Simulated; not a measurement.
# Sc3InN (Pm-3m): Grüneisen parameters

Wanted: mode Grüneisen parameters of Sc3InN (Pm-3m).

Method: DFT PBEsol, scalar-relativistic, plane waves, PAW; PAW set soft_1.

### 1. Set-up

Symmetry: Pm-3m, No. 221, cubic system. Conventional cell: a = 4.416 Å, b = 4.416 Å, c = 4.416 Å, α = 90.00°, β = 90.00°, γ = 90.00°. Sc has 2 N at 2.21 Å nearest. In has 12 Sc at 3.12 Å nearest. Nearest to N lie 6 Sc at 2.21 Å. Farther neighbours and most contacts between anions are not listed.

### 2. Phonons on a q mesh

The cell comes from relaxations at this level that are not shown. Stability and thermal properties need the whole zone. Linear response on a 4×4×4 q mesh gives force constants as far as a supercell of that size would.

File input.yaml:

```yaml
crystal:
  lattice:
    - [4.4155911082, 0.0, 0.0]
    - [0.0, 4.4155911082, 0.0]
    - [0.0, 0.0, 4.4155911082]
  atoms:
    - { symbol: Sc, position: [0.5, 0.5, 0.0] }
    - { symbol: Sc, position: [0.0, 0.5, 0.5] }
    - { symbol: Sc, position: [0.5, 0.0, 0.5] }
    - { symbol: In, position: [0.0, 0.0, 0.0] }
    - { symbol: "N", position: [0.5, 0.5, 0.5] }
kpoints:
  mp_grid: { grid: [8, 8, 8] }
hamiltonian:
  xc: pbesol
  pseudopotentials: { kind: paw, paw: { folder: soft_1 }, xc_functional: pbe }
scf:
  occupations: { method: methfessel_paxton, width: 0.2 }
output:
  eigenvalues: true
phonons:
  method: dfpt
  qmesh: [4, 4, 4]
  temperatures: { t_max: 1000, t_step: 50 }
  qpath:
    path:
      - [[0.0, 0.0, 0.0], [0.0, 0.5, 0.0], [0.5, 0.5, 0.0], [0.0, 0.0, 0.0], [0.5, 0.5, 0.5], [0.0, 0.5, 0.0]]
      - [[0.5, 0.5, 0.5], [0.5, 0.5, 0.0]]
    npoints: 10
```

The run is started by

```bash
dft run input.yaml --threads 4 --pin off --max-ram 10240MiB --backend cpu --events-out ev --progress --plain --runs-dir out
```

Numbers of over 12 decimals in the logs are rounded to 6 here.

Log:

```text
Engine: dft, aarch64-unknown-linux-gnu
Pseudopotentials: kind: paw
Pseudopotential: Sc, paw, valence charge 11, recommended cutoff 420 eV (normal), soft_1/Sc.paw
Pseudopotential: In, paw, valence charge 13, recommended cutoff 420 eV (normal), soft_1/In.paw
Pseudopotential: N, paw, valence charge 5, recommended cutoff 420 eV (normal), soft_1/N.paw
Functional definition: PBEsol
  exchange = pbesol_x
  correlation = pbesol_c
Crystal: 5 atoms, lattice volume = 86.093 Å³
Basis set: ecut = 420 eV, 1743 PW (Γ), exchange–correlation on 60×60×60 points (8 copies of the dense FFT grid, shifted against one another)
Bands: 31, of which v1, the nominal top of the filled ones, is band 26 counted from 1 (25 counted from 0)
Symmetry: 48 space group operations
k-points: 35 of 512
Non-local potential: Sc, projectors of the file, l = 0: 3, l = 1: 2, l = 2: 3, l = 3: 1
Non-local potential: In, projectors of the file, l = 0: 2, l = 1: 2, l = 2: 2, l = 3: 1
Non-local potential: N, projectors of the file, l = 0: 2, l = 1: 2, l = 2: 1
PAW form: soft (Blöchl's): semilocal exchange-correlation on the pseudo side does not see the compensation charge
PAW frozen core: Sc, regenerated for the run's functional, and the local potential with it (the file was generated under x = pbe(κ = 0.804, μ = 0.219515), c = pbe(β = 0.066725))
PAW frozen core: In, regenerated for the run's functional, and the local potential with it (the file was generated under x = pbe(κ = 0.804, μ = 0.219515), c = pbe(β = 0.066725))
PAW frozen core: N, regenerated for the run's functional, and the local potential with it (the file was generated under x = pbe(κ = 0.804, μ = 0.219515), c = pbe(β = 0.066725))
PAW one-centre angular grid: Sc, 590 points (default); XC on 64 Gauss nodes
PAW one-centre angular grid: In, 590 points (default); XC on 64 Gauss nodes
PAW one-centre angular grid: N, 110 points (default); XC on 64 Gauss nodes
Initial density: superposition of atomic densities (chi_scale 0.1, normalization cell, long waves kept (reshape's long-wave potential 0.01 eV rms))
Initial wavefunctions: pseudopotential atomic-orbital guess
Functional: x = pbesol(κ = 0.804, μ = 0.123457), c = pbesol(β = 0.046)
SCF iter   1: F=—  HF=-12244.428770 eV  |F-HF|=—  |Δ(HF+E_count)|=         —  Δρ=2.89e-2  dr2=7.89e-1  ethr=3.10e-3  ⟨swp⟩=4.1  Hψ=4109  notcnv=0
preconditioner: auto → Kerker (q_TF=auto, 2.500 Å⁻¹)  [metal: Δε(μ)=0.009 eV  Ē_g=8.836 eV  σ=0.200 eV  W_gap=0.04  n_scr=26 (ndim 8)  ℏωp=20.8 eV  f_vac=0.000  D(μ)=1.95/eV (n_scr^D=18)]
SCF iter   2: F=—  HF=-12244.240970 eV  |F-HF|=—  |Δ(HF+E_count)|=   1.88e-1  S|Δr|=    0.00e0  Δρ=1.64e-2  dr2=1.95e-1  ethr=1.55e-3  ⟨swp⟩=2.0  Hψ=1951  notcnv=0
SCF iter   3: F=—  HF=-12244.228754 eV  |F-HF|=—  |Δ(HF+E_count)|=   1.22e-2  S|Δr|=    0.00e0  Δρ=5.08e-3  dr2=1.86e-2  ethr=3.82e-4  ⟨swp⟩=2.0  Hψ=1467  notcnv=0
SCF iter   4: F=—  HF=-12244.227654 eV  |F-HF|=—  |Δ(HF+E_count)|=   1.10e-3  S|Δr|=    0.00e0  Δρ=8.92e-4  dr2=4.29e-4  ethr=3.64e-5  ⟨swp⟩=2.1  Hψ=1360  notcnv=0
SCF iter   5: F=—  HF=-12244.227763 eV  |F-HF|=—  |Δ(HF+E_count)|=   1.09e-4  S|Δr|=    0.00e0  Δρ=5.21e-4  dr2=2.63e-4  ethr=8.41e-7  ⟨swp⟩=2.1  Hψ=1546  notcnv=0
SCF iter   6: F=—  HF=-12244.227713 eV  |F-HF|=—  |Δ(HF+E_count)|=   4.96e-5  S|Δr|=    0.00e0  Δρ=5.79e-5  dr2=1.99e-6  ethr=5.17e-7  ⟨swp⟩=2.0  Hψ=1451  notcnv=0
SCF iter   7: F=—  HF=-12244.227715 eV  |F-HF|=—  |Δ(HF+E_count)|=   2.19e-6  S|Δr|=    0.00e0  Δρ=9.41e-6  dr2=6.77e-8  ethr=3.90e-9  ⟨swp⟩=2.0  Hψ=1353  notcnv=0
SCF iter   8: F=—  HF=-12244.227715 eV  |F-HF|=—  |Δ(HF+E_count)|=   4.86e-9  S|Δr|=    0.00e0  Δρ=2.30e-6  dr2=4.25e-9  ethr=1.33e-10  ⟨swp⟩=2.9  Hψ=2056  notcnv=0
SCF iter   9: F=—  HF=-12244.227715 eV  |F-HF|=—  |Δ(HF+E_count)|=  5.64e-10  S|Δr|=    0.00e0  Δρ=6.41e-7  dr2=3.37e-10  ethr=8.33e-12  ⟨swp⟩=2.0  Hψ=1882  notcnv=0
SCF iter  10: F=—  HF=-12244.227715 eV  |F-HF|=—  |Δ(HF+E_count)|=  3.46e-11  S|Δr|=    0.00e0  Δρ=1.52e-7  dr2=4.24e-11  ethr=1.00e-12  ⟨swp⟩=1.1  Hψ=1087  notcnv=0
SCF iter  11: F=-12244.227715 eV  HF=-12244.227715 eV  |F-HF|=0.00e0  |Δ(HF+E_count)|=  9.09e-12  S|Δr|=    0.00e0  Δρ=3.22e-8  dr2=1.04e-12  ethr=1.00e-12  ⟨swp⟩=5.1  Hψ=4121  notcnv=0
SCF 1 converged in 11 iterations: F = -12244.227715 eV  dr2 = 1.04e-12
  greatest PAW one-centre occupation: 0.998 electrons in one spin orbital (limit 2), on the Sc atom at site 1 (counted from 0), in its partial waves of l = 0
phonons: the bands overlap, so this run is a metal and interpolates without the dipole-dipole term. If the crystal is really an insulator or semiconductor, its LO-TO splitting is missing
NSCF: frozen V_eff on 35 k-points
NSCF: frozen V_eff on 125 k-points
DFPT response loops at q = (0, 0, 0) (fractional): preconditioner auto → Kerker (q_TF=auto, 2.500 Å⁻¹) (partly filled bands, converged f_vac=0.000); β = 1.00, the filter's whole step (`scf.mixing.beta` (0.50) is not read by the response loops under this deck's `scf.mixing.preconditioner`; to damp them name `kerker` or `kerker_dos`, under which they read `scf.mixing.beta`, and type it under 1.00, their step now; both keys bind the ground state too); Broyden in place of MSR1
NSCF: frozen V_eff on 400 k-points
DFPT response loops at q = (0, 0, 0.25) (fractional): mixed as the last ones told, above
NSCF: frozen V_eff on 250 k-points
DFPT response loops at q = (0, 0, -0.5) (fractional): mixed as the last ones told, above
NSCF: frozen V_eff on 640 k-points
DFPT response loops at q = (0, 0.25, 0.25) (fractional): mixed as the last ones told, above
NSCF: frozen V_eff on 400 k-points
DFPT response loops at q = (0, 0.25, -0.5) (fractional): mixed as the last ones told, above
NSCF: frozen V_eff on 250 k-points
DFPT response loops at q = (0, -0.5, -0.5) (fractional): mixed as the last ones told, above
NSCF: frozen V_eff on 1024 k-points
DFPT response loops at q = (0.25, 0.25, 0.25) (fractional): mixed as the last ones told, above
NSCF: frozen V_eff on 640 k-points
DFPT response loops at q = (0.25, 0.25, -0.5) (fractional): mixed as the last ones told, above
NSCF: frozen V_eff on 400 k-points
DFPT response loops at q = (0.25, -0.5, -0.5) (fractional): mixed as the last ones told, above
NSCF: frozen V_eff on 250 k-points
DFPT response loops at q = (-0.5, -0.5, -0.5) (fractional): mixed as the last ones told, above
SCF converged after 11 iterations
Stability not checked: this state was not tested for a lower state beside it, because cold or Methfessel-Paxton smearing, or corrected tetrahedra, fill the levels in a way that the test cannot read (fill_not_monotonic; see scf.lower_state_search)
Free energy (F): -12244.227715 eV
Harris-Foulkes:  -12244.227715 eV  (|F-HF|=0.00e0)
Internal energy: -12244.228744 eV  (E = F + TS)
E sigma→0 (E₀):  -12244.227972 eV
Entropy (-TS):   0.001028 eV (0.206 meV/atom)
Fermi energy:    12.312645 eV
--- Per-component energies (eV) ---
  E_band       = -388.157360
  E_kinetic    = 977.132588
  E_local      = -3320.955962  (includes V_loc(G=0)·N_el)
  E_nonlocal   = 791.168792
  E_hartree    = 1232.214787
  E_xc         = -460.494243
  E_vxc        = -486.071902  (∫ρ·V_xc dr)
  E_paw        = -7160.940056  (= ΣΔE_a)
  E_vpaw       = -813.861568  (= ΣTr[D̂ρ^β])
  E_aug_tail   = 0.001127  (compensation charges beyond the density's cutoff)
  E_ewald      = -4303.006855
  E_core_change = 0.651078  (= ΣΔE_core)
  E_smearing   = 0.001028  (= −TS)
  E_closure    = -0.000000  (closes the sum)
  Σ components = -12244.227715   (vs F -12244.227715, Δ=0.00e0)
--- Band table (eV; the first three rows and the last of 35) ---
  k-point 0: bands = [... 22 lower, 11.3907, 11.3907, 11.7027, 11.7027, 11.7027, 13.7859, 13.7859, 13.7859, ... 1 higher]
  k-point 1: bands = [... 22 lower, 11.1307, 11.5136, 11.6321, 11.6321, 11.7425, 13.4707, 13.7651, 13.7651, ... 1 higher]
  k-point 2: bands = [... 22 lower, 10.2925, 11.4542, 11.4542, 11.8477, 11.8576, 13.3402, 13.9346, 13.9346, ... 1 higher]
  k-point 34: bands = [... 22 lower, 10.8581, 10.8581, 10.8581, 12.9853, 12.9853, 12.9853, 13.5389, 13.5389, ... 1 higher]
--- Phonons (Γ-DFPT): 4 representative perturbations + reference (Σ response iterations 13) ---
  ASR residual: 1.542e-4 → 0.000e0 eV/Å²; symmetrization residual: 3.299e-6 eV/Å²
  ASR residual per site (eV/Å²): 1.54e-4 1.54e-4 1.54e-4 5.32e-6 1.46e-4
  Γ frequencies (cm⁻¹): 0.00 0.00 0.00 153.53 153.53 153.53 227.68 227.68 227.68 289.15 289.15 289.15 490.11 490.11 490.11
--- Phonons (arbitrary-q DFPT): 10 irreducible q on the 4×4×4 mesh ---
  q = [0.0000, 0.0000, 0.0000] (star 1, of the zone-centre solve; hermiticity 4.94e-7, symmetrization 2.46e-12): -0.00 -0.00 0.00 153.53 153.53 153.53 227.68 227.68 227.68 289.15 289.15 289.15 490.11 490.11 490.11
  q = [0.0000, 0.0000, 0.2500] (star 6, 9 solved perturbations in 1560 linear systems a pass and spin channel, the states on 200 of 512 k-point pairs; hermiticity 4.45e-7, symmetrization 3.46e-13): 74.05 74.05 101.85 157.07 157.07 178.72 210.09 221.92 221.92 278.47 278.47 291.13 482.11 482.11 484.34
  q = [0.0000, 0.0000, -0.5000] (star 3, 9 solved perturbations in 975 linear systems a pass and spin channel, the states on 125 of 512 k-point pairs; hermiticity 4.17e-7, symmetrization 2.15e-12): 110.94 110.94 128.24 159.39 159.39 187.17 206.77 216.05 216.05 266.15 266.15 290.06 473.73 473.73 495.37
  q = [0.0000, 0.2500, 0.2500] (star 12, 9 solved perturbations in 2460 linear systems a pass and spin channel, the states on 320 of 512 k-point pairs; hermiticity 4.26e-7, symmetrization 1.00e-13): 86.95 96.09 120.42 164.24 169.10 187.78 197.98 215.93 226.81 265.14 268.93 302.89 477.14 477.42 479.40
  q = [0.0000, 0.2500, -0.5000] (star 12, 15 solved perturbations on 200 of 512 k-point pairs; hermiticity 3.60e-7, symmetrization 1.88e-14): 109.16 116.60 118.92 156.82 173.73 190.49 203.93 209.60 239.79 248.90 258.50 313.80 473.48 474.13 485.68
  q = [0.0000, -0.5000, -0.5000] (star 3, 9 solved perturbations in 975 linear systems a pass and spin channel, the states on 125 of 512 k-point pairs; hermiticity 3.34e-7, symmetrization 3.29e-13): 114.04 114.04 123.04 126.05 200.33 200.33 211.67 211.67 216.44 235.40 246.21 333.37 470.63 476.44 476.44
  q = [0.2500, 0.2500, 0.2500] (star 8, 4 solved perturbations in 1376 linear systems a pass and spin channel, the states on 512 of 512 k-point pairs; hermiticity 2.57e-7, symmetrization 6.26e-13): 101.64 101.64 126.19 163.43 163.43 183.71 217.71 221.09 221.09 263.07 263.07 313.79 472.76 472.76 474.04
  q = [0.2500, 0.2500, -0.5000] (star 12, 9 solved perturbations in 2460 linear systems a pass and spin channel, the states on 320 of 512 k-point pairs; hermiticity 2.79e-7, symmetrization 5.36e-13): 114.11 115.41 118.66 157.36 159.92 167.10 216.34 238.07 239.76 248.85 258.87 327.78 470.15 470.22 475.83
  q = [0.2500, -0.5000, -0.5000] (star 6, 9 solved perturbations in 1560 linear systems a pass and spin channel, the states on 200 of 512 k-point pairs; hermiticity 3.13e-7, symmetrization 3.18e-13): 116.11 116.11 119.99 129.61 158.58 158.58 241.58 241.58 242.20 243.02 250.48 345.82 463.04 466.74 466.74
  q = [-0.5000, -0.5000, -0.5000] (star 1, 4 solved perturbations in 350 linear systems a pass and spin channel, the states on 125 of 512 k-point pairs; hermiticity 3.69e-7, symmetrization 1.71e-12): 117.82 117.82 117.82 133.21 133.21 133.21 254.51 254.51 256.73 256.73 256.73 370.83 465.54 465.54 465.54
  sum rule: each row above includes the acoustic sum rule's correction from the zone centre's row sums; it moved no ω² by more than (1.68 cm⁻¹)²
  mesh force constants: q→R imaginary residual 6.78e-19; ASR residual 1.542e-4 → 0.000e0 eV/Å²; symmetrization residual 1.599e-14 eV/Å²
  interpolated dispersion: 62 rows × 15 modes
  density of states and harmonic sums: on the 16×16×16 q-mesh, interpolated from the force constants of a 4×4×4 supercell (no non-analytic term)
  largest difference from the sums on the solved wave vectors: F 1.22e-2 eV, S 1.62e-5 and C_V 3.98e-6 eV/K
  zero-point energy: 0.232634 eV/cell   skipped modes (ω ≤ 0): 3   left out of the sums: 4.88e-5 of the cell's modes: C_V's classical limit lies that fraction below 3 k_B per atom; for a crystal, a wire or a layer, F and S can be off by more, and a phonons.interpolated_qmesh denser along its periods is the remedy for the sampling
```

Run time: 17 min. Hardware: 4 threads of Arm Neoverse V2, shared host; peak memory 3.7 GiB.

The column dr2 measures how far the density is from self-consistency, as an energy; F and HF (Harris–Foulkes) agree once it is small.

This step gave:

| Property | Result |
| --- | --- |
| volume per atom | 17.22 Å³ |
| gap on the k-mesh | 0 eV |
| sum-rule residual before enforcement | 1.54e-4 eV/Å² |
| lowest frequency on the path | 0 cm⁻¹ |
| point group | m-3m |
| highest frequency on the path or at a solved wavevector | 495.4 cm⁻¹ |
| mean frequency | 250.2 cm⁻¹ |
| Debye temperature (second moment) | 521 K |
| logarithmic mean frequency | 220 cm⁻¹ |
| highest optical mode at the zone centre (no LO-TO term) | 490.1 cm⁻¹ |
| lowest optical zone-centre mode | 153.5 cm⁻¹ |
| lowest mode on the q mesh (acoustic modes at Γ apart) | 74.05 cm⁻¹ |
| zero-point energy per atom | 46.53 meV |
| heat capacity at 300 K | 21.74 J/(mol atoms K) |
| vibrational entropy at 300 K | 25.34 J/(mol atoms K) |
| edges of the widest gap between branches, on path and mesh | 370.8, 462.6 cm⁻¹ |

Frequencies (cm⁻¹) solved at each irreducible wavevector; negative means imaginary. Frequencies by wavevector, by row:

```csv
q in reciprocal lattice units,star,mode 1,mode 2,mode 3,mode 4,mode 13,mode 14,mode 15
0 0 0,1,0,0,0,153.5,490.1,490.1,490.1
0 0 0.25,6,74,74,101.8,157.1,482.1,482.1,484.3
0 0 -0.5,3,110.9,110.9,128.2,159.4,473.7,473.7,495.4
0 0.25 0.25,12,87,96.1,120.4,164.2,477.1,477.4,479.4
0 0.25 -0.5,12,109.2,116.6,118.9,156.8,473.5,474.1,485.7
0 -0.5 -0.5,3,114,114,123,126,470.6,476.4,476.4
0.25 0.25 0.25,8,101.6,101.6,126.2,163.4,472.8,472.8,474
0.25 0.25 -0.5,12,114.1,115.4,118.7,157.4,470.1,470.2,475.8
0.25 -0.5 -0.5,6,116.1,116.1,120,129.6,463,466.7,466.7
-0.5 -0.5 -0.5,1,117.8,117.8,117.8,133.2,465.5,465.5,465.5
```

Symmetry leaves 10 wavevectors to solve. The lowest mode among them, the acoustic zeros apart, lies at q = (0, 0, 0.25) and is real, 74.0 cm⁻¹.

### 3. Relaxing at another volume, volume ratio 0.97

The volume is scaled by 0.97 and held; symmetry leaves nothing to relax, so this is a single point. The modes can then be followed against volume.

input.yaml, the sections that differ from step 2:

```yaml
crystal:
  lattice:
    - [4.3709861282, 0.0, 0.0]
    - [0.0, 4.3709861282, 0.0]
    - [0.0, 0.0, 4.3709861282]
  atoms:
    - { symbol: Sc, position: [0.5, 0.5, 0.0] }
    - { symbol: Sc, position: [0.0, 0.5, 0.5] }
    - { symbol: Sc, position: [0.5, 0.0, 0.5] }
    - { symbol: In, position: [0.0, 0.0, 0.0] }
    - { symbol: "N", position: [0.5, 0.5, 0.5] }
output:
  forces: true
  stress: true
  eigenvalues: true
# kpoints, hamiltonian, scf: as in step 2
# phonons: removed
```

Log:

```text
[...]
Crystal: 5 atoms, lattice volume = 83.510 Å³
Basis set: ecut = 420 eV, 1647 PW (Γ), exchange–correlation on 60×60×60 points (8 copies of the dense FFT grid, shifted against one another)
Bands: 31, of which v1, the nominal top of the filled ones, is band 26 counted from 1 (25 counted from 0)
Symmetry: 48 space group operations
[...]
k-points: 35 of 512
[...]
k-point 0: bands = [... 22 lower, 11.8045, 11.8045, 12.1039, 12.1039, 12.1039, 14.2825, 14.2825, 14.2825, ... 1 higher]
  k-point 1: bands = [... 22 lower, 11.5414, 11.9311, 12.0378, 12.0378, 12.1443, 13.9661, 14.2528, 14.2528, ... 1 higher]
  k-point 2: bands = [... 22 lower, 10.6933, 11.8640, 11.8640, 12.2510, 12.2853, 13.8274, 14.4214, 14.4214, ... 1 higher]
  k-point 34: bands = [... 22 lower, 11.3023, 11.3023, 11.3023, 13.4616, 13.4616, 13.4616, 14.0098, 14.0098, ... 1 higher]
[key lines of the parts left out:]
SCF converged after 8 iterations
Free energy (F): -12244.198441 eV
Fermi energy:    12.740834 eV
P = ⅓ Tr σ = 3.7260 GPa (37.260 kbar)
```

Wall time 1.5 s (4 threads); peak memory 0.47 GiB.

This run has no spin polarisation although its electron count is odd.

This step gave:

| Property | Result |
| --- | --- |
| pressure | 3.726 GPa |
| volume per atom | 16.70 Å³ |

(Part 1 of 2 ends here.)

[Logs are printed without paths, hosts, clocks, repeated set-up lines and the standing remarks that a program may print on its own settings, such as how far it seeks lower states.]

[Hosts, paths, dates, database ids (printed as entryN), source tags and the programs' standing remarks are cut or masked in the printed files.]
